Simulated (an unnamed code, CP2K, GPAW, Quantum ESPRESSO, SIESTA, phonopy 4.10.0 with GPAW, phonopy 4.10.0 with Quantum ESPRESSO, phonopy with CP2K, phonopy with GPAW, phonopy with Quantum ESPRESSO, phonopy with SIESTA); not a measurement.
**GaAs (F-43m): modes at Γ in several programs**

Wanted: relaxed cell and Γ modes of GaAs (F-43m), from more than one program.

Method: DFT LDA, scalar-relativistic, plane waves, JTH PAW pseudopotentials (first level), in Quantum ESPRESSO 7.5.

### 1. Set-up

Symmetry: F-43m, No. 216, cubic system. The conventional cell has a = 5.654 Å, b = 5.654 Å, c = 5.654 Å, α = 90.00°, β = 90.00°, γ = 90.00°. Ga has 4 As at 2.45 Å nearest. Nearest to As lie 4 Ga at 2.45 Å. Farther neighbours are not listed.

Structure file:

```cif
data_structure
_symmetry_space_group_name_H-M 'F-43m'
_symmetry_Int_Tables_number 216
_cell_length_a 5.6537
_cell_length_b 5.6537
_cell_length_c 5.6537
_cell_angle_alpha 90.000
_cell_angle_beta 90.000
_cell_angle_gamma 90.000
_cell_volume 180.72
loop_
_atom_site_label
_atom_site_type_symbol
_atom_site_symmetry_multiplicity
_atom_site_Wyckoff_symbol
_atom_site_fract_x
_atom_site_fract_y
_atom_site_fract_z
_atom_site_occupancy
Ga1 Ga 4 a 0.00000 0.00000 0.00000 1
As1 As 4 d 0.25000 0.25000 0.75000 1
```

### 2. A first look

A cheap run with smearing and empty bands tells whether the crystal has a gap, which sets the smearing width and the k meshes later on.

This step: DFT LDA, scalar-relativistic, plane waves, PAW; PAW set soft_1 (unnamed code).

The input, input.yaml:

```yaml
crystal:
  lattice:
    - [-2.82685, 0.0, 2.82685]
    - [0.0, 2.82685, 2.82685]
    - [-2.82685, 2.82685, 0.0]
  atoms:
    - { symbol: Ga, position: [0.0, 0.0, 0.0] }
    - { symbol: As, position: [0.25, 0.25, 0.25] }
kpoints:
  mp_grid: { grid: [6, 6, 6] }
hamiltonian:
  xc: lda
  pseudopotentials: { kind: paw, paw: { folder: soft_1 }, xc_functional: pbe }
scf:
  occupations: { method: gaussian, width: 0.1 }
output:
  forces: true
  stress: true
  eigenvalues: true
```

On the command line:

```console
dft run input.yaml --threads 4 --pin off --max-ram 9216MiB --backend cpu --events-out ev --progress --plain --runs-dir out
```

Numbers of over 12 decimals in the logs are rounded to 6 here.

The log of the run:

```text
Engine: dft, x86_64-unknown-linux-gnu
Pseudopotentials: kind: paw
Pseudopotential: Ga, paw, valence charge 13, recommended cutoff 420 eV (normal), soft_1/Ga.paw
Pseudopotential: As, paw, valence charge 15, recommended cutoff 420 eV (normal), soft_1/As.paw
Functional definition: SPW92
  exchange = slater_x
  correlation = pw_c
Crystal: 2 atoms, lattice volume = 45.179 Å³
Basis set: ecut = 420 eV, 893 PW (Γ)
Bands: 18, of which v1, the nominal top of the filled ones, is band 14 counted from 1 (13 counted from 0)
Symmetry: 24 space group operations
Space group: F-43m (ITA 216), of the structure as read, at distance tolerance 3.6e-5 Å
k-points: 16 of 216 (time reversal used)
Non-local potential: Ga, projectors of the file, l = 0: 2, l = 1: 2, l = 2: 3, l = 3: 1
Non-local potential: As, projectors of the file, l = 0: 2, l = 1: 2, l = 2: 3, l = 3: 1
[...]
E_ewald      = -2698.727786
  E_core_change = 3.803710  (= ΣΔE_core)
  E_smearing   = -0.000119  (= −TS)
  E_closure    = 0.000000  (closes the sum)
  Σ components = -8481.272157   (vs F -8481.272157, Δ=0.00e0)
--- Forces (eV/Å), atoms counted from 1 ---
  atom   1  Ga     0.00000000     0.00000000     0.00000000
  atom   2  As     0.00000000     0.00000000     0.00000000
  max |Σ_I F_I| component: 1.82e-17 eV/Å
--- Stress (GPa, compression-positive) ---
       -1.919890      -0.000000       0.000000
        0.000000      -1.919890       0.000000
        0.000000       0.000000      -1.919890
  P = ⅓ Tr σ = -1.9199 GPa (-19.199 kbar)
--- Band table (eV; the first three rows and the last of 16) ---
  k-point 0: bands = [... 10 lower, -5.1623, 7.6207, 7.6207, 7.6207, 7.9041, 11.3011, 11.3011, 11.3011]
  k-point 1: bands = [... 10 lower, -4.8430, 4.8371, 7.2377, 7.2377, 9.1027, 11.8485, 11.8485, 12.1902]
  k-point 2: bands = [... 10 lower, -4.0188, 2.1827, 6.6903, 6.6903, 8.6825, 12.2691, 12.2691, 14.7072]
  k-point 15: bands = [... 10 lower, -2.6272, 0.8790, 4.2549, 4.3958, 10.7922, 10.9825, 14.6285, 14.9362]
[key lines of the parts left out:]
SCF converged after 8 iterations
Free energy (F): -8481.272157 eV
Fermi energy:    7.778710 eV
```

Elapsed: 0.37 s, on 4 threads of AMD EPYC 9B45 (Zen 5), shared host; peak memory 0.34 GiB.

Numbers from this step:

```
pressure          : -1.920 GPa
volume per atom   : 22.59 Å³
gap on the k-mesh : 0.2834 eV
```

A gap of 0.28 eV on this mesh is too small to trust, so smearing is kept; the start stands at -1.9 GPa.

### 3. The level's own cell, Quantum ESPRESSO LDA

A level has its own equilibrium cell, which is sought here; levels that aren't relaxed below take the first one's cell. Plane waves with JTH PAW potentials: the basis doesn't move with the atoms and converges with the cutoff.

This step: DFT LDA, scalar-relativistic, plane waves, JTH PAW pseudopotentials (Quantum ESPRESSO 7.5).

The input, relax.py:

```python
import os
import numpy as np
from ase.io import read, write
from ase.calculators.espresso import Espresso, EspressoProfile
from ase.constraints import FixSymmetry
from ase.optimize import BFGS
from ase.filters import FrechetCellFilter

def calculator(label):
    return Espresso(profile=EspressoProfile(command='mpirun -n 4 pw.x -nk 4', pseudo_dir=os.path.abspath('pseudo')), directory=label,
                    pseudopotentials={'Ga': 'Ga.upf', 'As': 'As.upf'}, kpts=(10, 10, 10),
                    input_data=dict(ecutwfc=68.0, ecutrho=340.0, occupations='smearing', smearing='gaussian', degauss=0.002, conv_thr=1e-10,
                                    mixing_beta=0.7, electron_maxstep=200, tprnfor=True, tstress=True))

atoms = read('POSCAR')
atoms.set_constraint(FixSymmetry(atoms, symprec=1e-3))
atoms.calc = calculator('relax')
opt = BFGS(FrechetCellFilter(atoms), trajectory='relax.traj')
if not opt.run(fmax=0.002, steps=80):
    raise RuntimeError('relaxation not converged')
print('cell', atoms.cell.cellpar().round(4), 'volume per atom', round(atoms.get_volume() / len(atoms), 4))
```

The input, POSCAR:

```
Ga As
 1.0000000000000000
    -2.8268499999999999    0.0000000000000000    2.8268499999999999
     0.0000000000000000    2.8268499999999999    2.8268499999999999
    -2.8268499999999999    2.8268499999999999    0.0000000000000000
 Ga  As 
   1   1
Direct
 -0.0000000000000000  0.0000000000000000 -0.0000000000000000
  0.2500000000000000  0.2500000000000000  0.2499999999999999
```

On the command line:

```console
python relax.py
```

The log of the run:

```text
[clock times left out]
Step          Energy          fmax
BFGS:    0    -8479.139882        0.269796
BFGS:    1    -8479.142589        0.214543
BFGS:    2    -8479.146932        0.008328
BFGS:    3    -8479.146955        0.000202
cell [ 3.9614  3.9614  3.9614 60.     60.     60.    ] volume per atom 21.9792
```

Relaxation path:

| step | energy less that of the first step (eV) | volume (Å³) |
| --- | --- | --- |
| 1 | 0.0000 | 45.18 |
| 2 | -0.0027 | 44.92 |
| 3 | -0.0071 | 43.92 |
| 4 | -0.0071 | 43.96 |

| conventional cell, symmetrised | before | after | change |
| --- | --- | --- | --- |
| a (Å) | 5.654 | 5.602 | -0.9 % |
| b (Å) | 5.654 | 5.602 | -0.9 % |
| c (Å) | 5.654 | 5.602 | -0.9 % |
| volume (Å³/atom) | 22.59 | 21.98 | -2.7 % |

Final coordinates:

```
CELL_PARAMETERS angstrom
-2.80116 0.00000 2.80116
0.00000 2.80116 2.80116
-2.80116 2.80116 0.00000
ATOMIC_POSITIONS crystal
Ga 0.00000 0.00000 0.00000
As 0.25000 0.25000 0.25000
```

Worked out from the results:

```yaml
volume_per_atom: 21.98 Å³
```

The cutoff is raised for this step, since the stress converges more slowly than the forces and a low one would shrink the cell.

### 4. Forces on displaced atoms, Quantum ESPRESSO LDA (own cell)

At the zone centre all cells move alike, so single atoms of the unit cell are moved, by 0.01 Å along the few directions that symmetry leaves unlike.

The input, forces.py:

```python
import os
import numpy as np
from ase.io import read, write
from ase.calculators.espresso import Espresso, EspressoProfile
from glob import glob

def calculator(label):
    return Espresso(profile=EspressoProfile(command='mpirun -n 4 pw.x -nk 4', pseudo_dir=os.path.abspath('pseudo')), directory=label,
                    pseudopotentials={'Ga': 'Ga.upf', 'As': 'As.upf'}, kpts=(10, 10, 10),
                    input_data=dict(ecutwfc=50.0, ecutrho=250.0, occupations='smearing', smearing='gaussian', degauss=0.002, conv_thr=1e-10,
                                    mixing_beta=0.7, electron_maxstep=200, tprnfor=True, tstress=False))

forces = []
for name in sorted(glob('POSCAR-*')):
    atoms = read(name, format='vasp')
    atoms.calc = calculator(name.replace('POSCAR', 'disp'))
    forces.append(atoms.get_forces())
    print(name, 'energy', round(atoms.get_potential_energy(), 6), 'eV  largest force', round(float(abs(forces[-1]).max()), 5), 'eV/A', flush=True)
np.save('forces.npy', np.array(forces))
```

The input, POSCAR:

```
Ga As
 1.0000000000000000
    -2.8011573000000003    0.0000000000000000    2.8011572999999994
     0.0000000000000000    2.8011572999999976    2.8011572999999990
    -2.8011573000000003    2.8011572999999976    0.0000000000000000
 Ga  As 
   1   1
Direct
 -0.0000000000000000  0.0000000000000000  0.0000000000000000
  0.2500000000000000  0.2500000000000000  0.2500000000000000
```

The input, displace.py:

```python
import phonopy
from phonopy.interface.calculator import read_crystal_structure, write_supercells_with_displacements

cell, info = read_crystal_structure('POSCAR', interface_mode='vasp')
ph = phonopy.Phonopy(cell, supercell_matrix=[1, 1, 1], primitive_matrix='P')
ph.generate_displacements(distance=0.01)
write_supercells_with_displacements('vasp', ph.supercell, ph.supercells_with_displacements)
ph.save('phonopy_disp.yaml')
print(len(ph.supercells_with_displacements), 'displaced supercells of', len(ph.supercell), 'atoms')
```

On the command line:

```console
python displace.py
python forces.py
```

The log of the run:

```text
POSCAR-001 energy -8479.140902 eV  largest force 0.06795 eV/A
POSCAR-002 energy -8479.140902 eV  largest force 0.06797 eV/A
```

The largest force component is 0.068 eV/Å. The forces are taken at 50 Ry, well under the cutoff of the relaxation, so they carry a larger basis error.

### 5. From forces to phonons, Quantum ESPRESSO LDA (own cell)

Forces over shifts give the constants, symmetry fills in the rest, and the drift of the forces is removed so that the acoustic modes vanish at Γ.

The input, phonons.py:

```python
import numpy as np
import phonopy

ph = phonopy.load('phonopy_disp.yaml', produce_fc=False, is_nac=False)
f = np.load('forces.npy')
ph.forces = f - f.mean(axis=1, keepdims=True)
ph.produce_force_constants()
ph.symmetrize_force_constants()
ph.run_qpoints([[0, 0, 0]])
print('THz', np.round(ph.qpoints.frequencies[0], 3))
ph.set_irreps([0, 0, 0], degeneracy_tolerance=0.05)
ph.show_irreps()
```

On the command line:

```console
python phonons.py
```

The log of the run:

```text
THz [0.    0.    0.    8.065 8.065 8.065]

-------------------------------
  Irreducible representations
-------------------------------
q-point: [0. 0. 0.]
Point group: -43m
Point group at q-point: -43m

Original rotation matrices:

     1         2         3         4         5         6
 --------  --------  --------  --------  --------  --------
  1  0  0  -1 -1 -1   0  1  0   0  0  1   0  0  1   1  0  0
  0  1  0   0  0  1   1  0  0  -1 -1 -1  -1 -1 -1   0  1  0
  0  0  1   1  0  0  -1 -1 -1   0  1  0   1  0  0  -1 -1 -1

     7         8         9        10        11        12
 --------  --------  --------  --------  --------  --------
 -1 -1 -1   0  1  0   0  0  1   1  0  0  -1 -1 -1   0  1  0
  0  0  1   1  0  0   0  1  0   0  0  1   1  0  0  -1 -1 -1
  0  1  0   0  0  1  -1 -1 -1   0  1  0   0  0  1   1  0  0

    13        14        15        16        17        18
 --------  --------  --------  --------  --------  --------
  1  0  0  -1 -1 -1   0  1  0   0  0  1  -1 -1 -1   0  1  0
 -1 -1 -1   0  1  0   0  0  1   1  0  0   0  1  0   0  0  1
  0  1  0   0  0  1   1  0  0  -1 -1 -1   1  0  0  -1 -1 -1

    19        20        21        22        23        24
 --------  --------  --------  --------  --------  --------
  0  0  1   1  0  0   0  1  0   0  0  1   1  0  0  -1 -1 -1
  1  0  0  -1 -1 -1  -1 -1 -1   0  1  0   0  0  1   1  0  0
  0  1  0   0  0  1   0  0  1   1  0  0  -1 -1 -1   0  1  0

Transformation matrix:

-0.500  0.000 -0.500
 0.000  0.500  0.500
 0.500  0.500  0.000

Rotation matrices after transformation matrix:

     E        S4        C2        S4        C2        sgd
 --------  --------  --------  --------  --------  --------
  1  0  0   0  1  0  -1  0  0   0 -1  0   1  0  0   0  1  0
  0  1  0  -1  0  0   0 -1  0   1  0  0   0 -1  0   1  0  0
  0  0  1   0  0 -1   0  0  1   0  0 -1   0  0 -1   0  0  1

    C2        sgd       C3        sgd       C3        S4
 --------  --------  --------  --------  --------  --------
 -1  0  0   0 -1  0   0  0  1   0  0 -1   0  0  1   0  0 -1
  0  1  0  -1  0  0   1  0  0   0  1  0  -1  0  0   0 -1  0
  0  0 -1   0  0  1   0  1  0  -1  0  0   0 -1  0   1  0  0

    C3        sgd       C3        S4        C3        S4
 --------  --------  --------  --------  --------  --------
  0  0 -1   0  0  1   0  0 -1   0  0  1   0  1  0  -1  0  0
  1  0  0   0  1  0  -1  0  0   0 -1  0   0  0  1   0  0 -1
  0 -1  0   1  0  0   0  1  0  -1  0  0   1  0  0   0  1  0

    C3        sgd       C3        sgd       C3        S4
 --------  --------  --------  --------  --------  --------
  0 -1  0   1  0  0   0 -1  0   1  0  0   0  1  0  -1  0  0
  0  0  1   0  0 -1   0  0 -1   0  0  1   0  0 -1   0  0  1
 -1  0  0   0 -1  0   1  0  0   0  1  0  -1  0  0   0 -1  0

Character table:

  1 (  -0.000): T2
    ( 3,   0.0) ( 1, 180.0) ( 1, 180.0) ( 1, 180.0) ( 1, 180.0) ( 1,   0.0)
    ( 1, 180.0) ( 1,   0.0) ( 0,   0.0) ( 1,   0.0) ( 0,   0.0) ( 1, 180.0)
    ( 0,   0.0) ( 1,   0.0) ( 0,   0.0) ( 1, 180.0) ( 0,   0.0) ( 1, 180.0)
    ( 0,   0.0) ( 1,   0.0) ( 0,   0.0) ( 1,   0.0) ( 0,   0.0) ( 1, 180.0)

  4 (   8.065): T2
    ( 3,   0.0) ( 1, 180.0) ( 1, 180.0) ( 1, 180.0) ( 1, 180.0) ( 1,   0.0)
    ( 1, 180.0) ( 1,   0.0) ( 0,   0.0) ( 1,   0.0) ( 0,   0.0) ( 1, 180.0)
    ( 0,   0.0) ( 1,   0.0) ( 0,   0.0) ( 1, 180.0) ( 0,   0.0) ( 1, 180.0)
    ( 0,   0.0) ( 1,   0.0) ( 0,   0.0) ( 1,   0.0) ( 0,   0.0) ( 1, 180.0)
```

Worked out from the results:

```yaml
highest_optical_zone_centre_mode_no_lo_to_term: 269.0 cm⁻¹
lowest_optical_zone_centre_mode: 269.0 cm⁻¹
```

No LO-TO term; unit eigenvectors of the mass-weighted matrix. The modes at Γ (shares of kinetic energy by element, %):

| mode | frequency (cm⁻¹) | symmetry | Ga % | As % |
| --- | --- | --- | --- | --- |
| 1 | 0.0 | T2 | 48 | 52 |
| 2 | 0.0 | T2 | 48 | 52 |
| 3 | 0.0 | T2 | 48 | 52 |
| 4 | 269.0 | T2 | 52 | 48 |
| 5 | 269.0 | T2 | 52 | 48 |
| 6 | 269.0 | T2 | 52 | 48 |

Displacements in mode 4 (269.0 cm⁻¹), the largest set to 1:
```
Ga1  0.00 -0.50  1.00
As2  0.00  0.47 -0.93
```

The lowest optical mode at Γ lies at 269 cm⁻¹.

### 6. Displaced cells, GPAW LDA

Plane waves don't move with the atoms and converge with the cutoff; the PAW setups add fixed atomic parts.

This step: DFT LDA, scalar-relativistic, plane waves, GPAW PAW setups (GPAW 26.7.0).

The input, forces.py:

```python
import os
import numpy as np
from ase.io import read, write
from gpaw import GPAW, PW, FermiDirac
from glob import glob
from ase.parallel import parprint, world

def calculator(label):
    return GPAW(mode=PW(500), xc='LDA', kpts={'size': (10, 10, 10), 'gamma': True}, occupations=FermiDirac(0.01),
                convergence={'forces': 1e-4, 'density': 1e-7}, maxiter=200, txt=label + '.txt')

forces = []
for name in sorted(glob('POSCAR-*')):
    atoms = read(name, format='vasp')
    atoms.calc = calculator(name.replace('POSCAR', 'disp'))
    forces.append(atoms.get_forces())
    parprint(name, 'energy', round(atoms.get_potential_energy(), 6), 'eV  largest force', round(float(abs(forces[-1]).max()), 5), 'eV/A', flush=True)
if world.rank == 0:
    np.save('forces.npy', np.array(forces))
```

POSCAR is that of step 4.

displace.py is that of step 4.

On the command line:

```console
python displace.py
mpirun -n 4 gpaw python forces.py
```

The log of the run:

```text
POSCAR-001 energy -9.611734 eV  largest force 0.0735 eV/A
POSCAR-002 energy -9.611734 eV  largest force 0.0735 eV/A
```

Hardware: 4 MPI ranks.

Numbers from this step:

* net force left over, by displaced cell: 0, 0 eV/Å

The largest force component is 0.073 eV/Å.

### 7. Force constants by phonopy, GPAW LDA

phonons.py is that of step 5.

On the command line:

```console
python phonons.py
```

The log of the run:

```text
THz [-0.    -0.     0.     8.387  8.387  8.387]

-------------------------------
  Irreducible representations
-------------------------------
q-point: [0. 0. 0.]
Point group: -43m
Point group at q-point: -43m

Original rotation matrices:

     1         2         3         4         5         6
 --------  --------  --------  --------  --------  --------
  1  0  0  -1 -1 -1   0  1  0   0  0  1   0  0  1   1  0  0
  0  1  0   0  0  1   1  0  0  -1 -1 -1  -1 -1 -1   0  1  0
  0  0  1   1  0  0  -1 -1 -1   0  1  0   1  0  0  -1 -1 -1

     7         8         9        10        11        12
 --------  --------  --------  --------  --------  --------
 -1 -1 -1   0  1  0   0  0  1   1  0  0  -1 -1 -1   0  1  0
  0  0  1   1  0  0   0  1  0   0  0  1   1  0  0  -1 -1 -1
  0  1  0   0  0  1  -1 -1 -1   0  1  0   0  0  1   1  0  0

    13        14        15        16        17        18
 --------  --------  --------  --------  --------  --------
  1  0  0  -1 -1 -1   0  1  0   0  0  1  -1 -1 -1   0  1  0
 -1 -1 -1   0  1  0   0  0  1   1  0  0   0  1  0   0  0  1
  0  1  0   0  0  1   1  0  0  -1 -1 -1   1  0  0  -1 -1 -1

    19        20        21        22        23        24
 --------  --------  --------  --------  --------  --------
  0  0  1   1  0  0   0  1  0   0  0  1   1  0  0  -1 -1 -1
  1  0  0  -1 -1 -1  -1 -1 -1   0  1  0   0  0  1   1  0  0
  0  1  0   0  0  1   0  0  1   1  0  0  -1 -1 -1   0  1  0

Transformation matrix:

-0.500  0.000 -0.500
 0.000  0.500  0.500
 0.500  0.500  0.000

Rotation matrices after transformation matrix:

     E        S4        C2        S4        C2        sgd
 --------  --------  --------  --------  --------  --------
  1  0  0   0  1  0  -1  0  0   0 -1  0   1  0  0   0  1  0
  0  1  0  -1  0  0   0 -1  0   1  0  0   0 -1  0   1  0  0
  0  0  1   0  0 -1   0  0  1   0  0 -1   0  0 -1   0  0  1

    C2        sgd       C3        sgd       C3        S4
 --------  --------  --------  --------  --------  --------
 -1  0  0   0 -1  0   0  0  1   0  0 -1   0  0  1   0  0 -1
  0  1  0  -1  0  0   1  0  0   0  1  0  -1  0  0   0 -1  0
  0  0 -1   0  0  1   0  1  0  -1  0  0   0 -1  0   1  0  0

    C3        sgd       C3        S4        C3        S4
 --------  --------  --------  --------  --------  --------
  0  0 -1   0  0  1   0  0 -1   0  0  1   0  1  0  -1  0  0
  1  0  0   0  1  0  -1  0  0   0 -1  0   0  0  1   0  0 -1
  0 -1  0   1  0  0   0  1  0  -1  0  0   1  0  0   0  1  0

    C3        sgd       C3        sgd       C3        S4
 --------  --------  --------  --------  --------  --------
  0 -1  0   1  0  0   0 -1  0   1  0  0   0  1  0  -1  0  0
  0  0  1   0  0 -1   0  0 -1   0  0  1   0  0 -1   0  0  1
 -1  0  0   0 -1  0   1  0  0   0  1  0  -1  0  0   0 -1  0

Character table:

  1 (  -0.000): T2
    ( 3,   0.0) ( 1, 180.0) ( 1, 180.0) ( 1, 180.0) ( 1, 180.0) ( 1,   0.0)
    ( 1, 180.0) ( 1,   0.0) ( 0,   0.0) ( 1,   0.0) ( 0,   0.0) ( 1, 180.0)
    ( 0,   0.0) ( 1,   0.0) ( 0,   0.0) ( 1, 180.0) ( 0,   0.0) ( 1, 180.0)
    ( 0,   0.0) ( 1,   0.0) ( 0,   0.0) ( 1,   0.0) ( 0,   0.0) ( 1, 180.0)

  4 (   8.387): T2
    ( 3,   0.0) ( 1, 180.0) ( 1, 180.0) ( 1, 180.0) ( 1, 180.0) ( 1,   0.0)
    ( 1, 180.0) ( 1,   0.0) ( 0,   0.0) ( 1,   0.0) ( 0,   0.0) ( 1, 180.0)
    ( 0,   0.0) ( 1,   0.0) ( 0,   0.0) ( 1, 180.0) ( 0,   0.0) ( 1, 180.0)
    ( 0,   0.0) ( 1,   0.0) ( 0,   0.0) ( 1,   0.0) ( 0,   0.0) ( 1, 180.0)
```

Worked out from the results:

- highest optical zone-centre mode (no LO-TO term): 279.8 cm⁻¹
- lowest optical zone-centre mode: 279.8 cm⁻¹

No LO-TO term; unit eigenvectors of the mass-weighted matrix. Modes at Γ, with each element's share of the kinetic energy:

| mode | frequency (cm⁻¹) | symmetry | Ga % | As % |
| --- | --- | --- | --- | --- |
| 1 | 0.0 | T2 | 48 | 52 |
| 2 | 0.0 | T2 | 48 | 52 |
| 3 | 0.0 | T2 | 48 | 52 |
| 4 | 279.8 | T2 | 52 | 48 |
| 5 | 279.8 | T2 | 52 | 48 |
| 6 | 279.8 | T2 | 52 | 48 |

The highest optical mode goes from 269 cm⁻¹ in the first level to 280 cm⁻¹ in the same cell.

### 8. The two compared: Quantum ESPRESSO LDA JTH PAW 50 (own cell) and GPAW LDA 500

Both runs label their modes, so like is set beside like.

Worked out from the results:

```
root-mean-square difference : 10.75 cm⁻¹
largest difference          : 10.75 cm⁻¹
```

Optical modes, paired by symmetry label. Frequencies side by side, by row:

| q (reciprocal lattice) | mode | Quantum ESPRESSO LDA JTH PAW 50 (own cell) (cm⁻¹) | GPAW LDA 500 (cm⁻¹) |
| --- | --- | --- | --- |
| 0 0 0 | 4 | 269 | 279.8 |
| 0 0 0 | 5 | 269 | 279.8 |
| 0 0 0 | 6 | 269 | 279.8 |

The largest difference on the solved modes is 10.8 cm⁻¹, 4.0 % of the first level's highest frequency, on a mode that goes from 269 to 280 cm⁻¹.

(Part 1 of 2 ends here.)

[Host names and launcher messages were left out of these logs when they were recorded.]

[Logs are printed without paths, hosts, clocks, repeated set-up lines and the standing remarks that a program may print on its own settings, such as how far it seeks lower states.]

[Hosts, paths, dates, database ids (printed as entryN), source tags and the programs' standing remarks are cut or masked in the printed files.]
